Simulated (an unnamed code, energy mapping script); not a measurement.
# EuAl2Ga2: exchange couplings from total energies, part 2 of 2

How strongly do the moments of EuAl2Ga2 couple under PBEsol+U (7.2 eV)? The plan is to run several orders and fit a Heisenberg model.

PBEsol with U = 7.2 eV on Eu f, ortho-atomic projectors, ortho-atomic projectors, high accuracy preset; plane waves, U on orthogonalised atomic orbitals unless named otherwise, collinear spin, no spin–orbit coupling.

So far. Step 9 (Parallel start in cell D (15 atoms)): The run ends ferromagnetic. For each magnetic atom its energy differs from the parallel run of the first cell by 3.77 meV, an error that one common reference would have brought in. Step 10 (Run 8 (uncompensated ++−; cell D, 15 atoms)): The run ends ferrimagnetic, 2.82 meV a magnetic atom above the parallel order of its cell (energies taken at zero occupation width, not the printed F).

## (11) Parallel start in cell E (15 atoms)

This run holds the same structure in another cell (c 9.553 → 8.699 Å, α 81.2 → 102.5°, β 71.6 → 110.3°, γ 61.1 → 90.0°).

Input file input.yaml:

```yaml
crystal:
  lattice:
    - [-4.272304148, -4.272304148, 0.0]
    - [2.136152074, -2.136152074, -5.480605518]
    - [6.408456222, -2.136152074, 5.480605518]
  atoms:
    - { symbol: Eu, position: [0.666666667, 0.333333333, 0.333333333], spin: 7.0 }
    - { symbol: Eu, position: [0.333333333, 0.666666667, 0.666666667], spin: 7.0 }
    - { symbol: Eu, position: [0.0, 0.0, 0.0], spin: 7.0 }
    - { symbol: Al, position: [0.416666667, 0.833333333, 0.333333333] }
    - { symbol: Al, position: [0.083333333, 0.166666667, 0.666666667] }
    - { symbol: Al, position: [0.75, 0.5, 0.0] }
    - { symbol: Al, position: [0.583333333, 0.166666667, 0.666666667] }
    - { symbol: Al, position: [0.25, 0.5, 0.0] }
    - { symbol: Al, position: [0.916666667, 0.833333333, 0.333333333] }
    - { symbol: Ga, position: [0.871373893, 0.514504427, 0.742747787] }
    - { symbol: Ga, position: [0.53804056, 0.84783776, 0.07608112] }
    - { symbol: Ga, position: [0.204707227, 0.181171093, 0.409414453] }
    - { symbol: Ga, position: [0.795292773, 0.818828907, 0.590585547] }
    - { symbol: Ga, position: [0.46195944, 0.15216224, 0.92391888] }
    - { symbol: Ga, position: [0.128626107, 0.485495573, 0.257252213] }
magnetization:
  spin_polarized: true
kpoints:
  mp_grid: { grid: [6, 5, 6] }
hamiltonian:
  xc: pbesol
  hubbard:
    sites:
      - { species: Eu, l: f, u_eff: 7.2 }
      - { site: 0, l: f, u_eff: 7.2, starting_ns: [{ spin: up, occupation_matrix: eu1_major }, { spin: down, occupation_matrix: eu1_minor }] }
      - { site: 1, l: f, u_eff: 7.2, starting_ns: [{ spin: up, occupation_matrix: eu1_major }, { spin: down, occupation_matrix: eu1_minor }] }
      - { site: 2, l: f, u_eff: 7.2, starting_ns: [{ spin: up, occupation_matrix: eu1_major }, { spin: down, occupation_matrix: eu1_minor }] }
    projectors: ortho-atomic
    occupation_matrices:
      eu1_major:
        matrix:
          - [0.993, 0.0, 0.0, 0.0, 0.0, 0.0, 0.0]
          - [0.0, 0.992, 0.0, 0.0, 0.0, 0.0, 0.0]
          - [0.0, 0.0, 0.992, 0.0, 0.0, 0.0, 0.0]
          - [0.0, 0.0, 0.0, 0.992, 0.0, 0.0, 0.0]
          - [0.0, 0.0, 0.0, 0.0, 0.988, 0.0, 0.0]
          - [0.0, 0.0, 0.0, 0.0, 0.0, 0.992, 0.0]
          - [0.0, 0.0, 0.0, 0.0, 0.0, 0.0, 0.992]
      eu1_minor:
        matrix:
          - [0.001, 0.0, 0.0, 0.0, 0.0, 0.0, 0.0]
          - [0.0, 0.001, 0.0, 0.0, 0.0, 0.0, 0.0]
          - [0.0, 0.0, 0.001, 0.0, 0.0, 0.0, 0.0]
          - [0.0, 0.0, 0.0, 0.001, 0.0, 0.0, 0.0]
          - [0.0, 0.0, 0.0, 0.0, 0.002, 0.0, 0.0]
          - [0.0, 0.0, 0.0, 0.0, 0.0, 0.001, 0.0]
          - [0.0, 0.0, 0.0, 0.0, 0.0, 0.0, 0.001]
scf:
  occupations: { method: fermi_dirac, width: 0.1 }
output:
  eigenvalues: true
accuracy: high
```

The run is started by

```sh
> dft run input.yaml --threads 4 --pin off --max-ram 8192MiB --backend cpu --events-out ev --progress --plain --runs-dir out
```

Wall time 2 min (4 threads of Arm Neoverse V2, shared host); peak memory 3.1 GiB; 7.7 min of CPU time.

The run ends ferromagnetic. For each magnetic atom its energy differs from the parallel run of the first cell by 6.50 meV, an error that one common reference would have brought in.

## (12) Order 10: uncompensated ++−, cell E of 15 atoms

This order reverses 2.67 of the 4 neighbours at 4.27 Å, 1.33 of the 4 neighbours at 6.04 Å and 4 of the 8 neighbours at 6.26 Å, counted for an average magnetic atom.

input.yaml: that of step 11 with these lines changed.

```diff
@@ -8,3 +8,3 @@
     - { symbol: Eu, position: [0.333333333, 0.666666667, 0.666666667], spin: 7.0 }
-    - { symbol: Eu, position: [0.0, 0.0, 0.0], spin: 7.0 }
+    - { symbol: Eu, position: [0.0, 0.0, 0.0], spin: -7.0 }
     - { symbol: Al, position: [0.416666667, 0.833333333, 0.333333333] }
@@ -32,3 +32,3 @@
       - { site: 1, l: f, u_eff: 7.2, starting_ns: [{ spin: up, occupation_matrix: eu1_major }, { spin: down, occupation_matrix: eu1_minor }] }
-      - { site: 2, l: f, u_eff: 7.2, starting_ns: [{ spin: up, occupation_matrix: eu1_major }, { spin: down, occupation_matrix: eu1_minor }] }
+      - { site: 2, l: f, u_eff: 7.2, starting_ns: [{ spin: up, occupation_matrix: eu1_minor }, { spin: down, occupation_matrix: eu1_major }] }
     projectors: ortho-atomic
```

Wall time 1.9 min (4 threads); peak memory 3.2 GiB; 7.6 min of CPU time.

The run ends ferrimagnetic, 2.06 meV a magnetic atom above the parallel order of its cell (energies taken at zero occupation width, not the printed F).

## (13) Mapping onto a Heisenberg model

Each energy difference is a sum of couplings weighted by the pairs that the order reverses. A few near shells are fitted to the differences by least squares. Energies are those extrapolated to zero occupation width, not the free energies F.

The orders that converged (zero: parallel moments in the same cell):

```csv
order,atoms,energy (meV a magnetic atom),moments (μB),moments kept as typed,"opposed neighbours at 4.27, 6.04, 6.26 Å"
parallel in cell A,10,0.00,6.94,yes,"0, 0, 0"
compensated +− in cell A,10,0.58,6.94,yes,"2, 4, 4"
parallel in cell B,10,0.00,6.94,yes,"0, 0, 0"
compensated +− in cell B,10,2.28,6.94,yes,"4, 0, 4"
parallel in cell C,10,0.00,6.94,yes,"0, 0, 0"
compensated +− in cell C,10,-0.87,6.94,yes,"0, 0, 8"
parallel in cell D,15,0.00,6.94,yes,"0, 0, 0"
uncompensated ++− in cell D,15,2.82,6.93,yes,"2.67, 1.33, 2.67"
parallel in cell E,15,0.00,6.94,yes,"0, 0, 0"
uncompensated ++− in cell E,15,2.06,6.94,yes,"2.67, 1.33, 4"
```

The Heisenberg fit (each pair counts twice, positive J is ferromagnetic):

```
 pair  distance (Å)  neighbours  J (meV)
Eu–Eu          4.27           4    0.343
Eu–Eu          6.04           4  -0.0410
Eu–Eu          6.26           8  -0.0576
Eu–Eu          8.54           4    0.207
```

Adding the shell at 8.70 Å gives 0.34, -0.043, -0.13, 0.19 and 0.038 meV, an exact solve that tests nothing.

The script's first fit left out a shell that the energies need; these couplings were computed anew from the same energies.

Limits of this fit: it misses the energies by up to 0.30 meV, so no temperature is drawn; the parallel runs differ by 21 meV between cells, so mesh or basis is not converged.

## (14) Beside the first set of runs

The first set of orders, under PBE+U (6 eV), took 40 min of CPU time summed over its finished orders (seed run apart), these 37 min.

| quantity | this set | first set |
| --- | --- | --- |
| J at 4.27 Å, meV | 0.343 | 0.424 |
| J at 6.04 Å, meV | -0.0410 | -0.00852 |
| J at 6.26 Å, meV | -0.0576 | -0.0345 |
| J at 8.54 Å, meV | 0.207 | 0.238 |

The coupling that led in the first set goes from 0.424 to 0.343 meV.

## (15) Results

| Quantity | Value |
| --- | --- |
| lowest order tried | compensated +− in cell C |
| largest fitted value, Eu–Eu at 4.27 Å | 0.343 meV |

In words: Of the orders tried, EuAl2Ga2 prefers the order “compensated +− in cell C” under PBEsol+U (7.2 eV), with 0 of 4 neighbours at 4.27 Å, 0 of 4 neighbours at 6.04 Å and 8 of 8 neighbours at 6.26 Å opposed. The margin is only 0.87 meV a magnetic atom, within reach of the numerical errors of such runs. The coupling at 4.27 Å is 0.81 times that of the first set, at 0.94 times the CPU time. The largest fitted coupling is the Eu–Eu pair at 4.27 Å, ferromagnetic at 0.34 meV. The orders also reverse pairs at 8.70 and 9.55 Å, which are not fitted, so the fitted values hold their part too. With 5 differences for 4 couplings the fit misses by 0.30 meV at most, which is not small: farther shells, terms beyond the Heisenberg form or the mesh can cause that. Moments change by under 0.1 % against the parallel run of the same cell, so their size stays put. Every order is gapless on its mesh at this level. In a metal exchange reaches farther, and a short model of fixed moments is less apt. The fit is in doubt: the parallel runs differ by 21 meV between cells, so mesh or basis is not converged. The couplings are then rough, the small ones most of all.

[Logs and program files are shortened in this print: banners, set-up blocks, solver, clock and traceback lines can be left out without a mark of their own.]

[Logs are printed without paths, hosts, clocks, repeated set-up lines and the standing remarks that a program may print on its own settings, such as how far it seeks lower states.]

[Hosts, paths, dates, database ids (printed as entryN), source tags and the programs' standing remarks are cut or masked in the printed files.]

[Where a cell is said to come from a database of computed structures, the database is the Materials Project.]
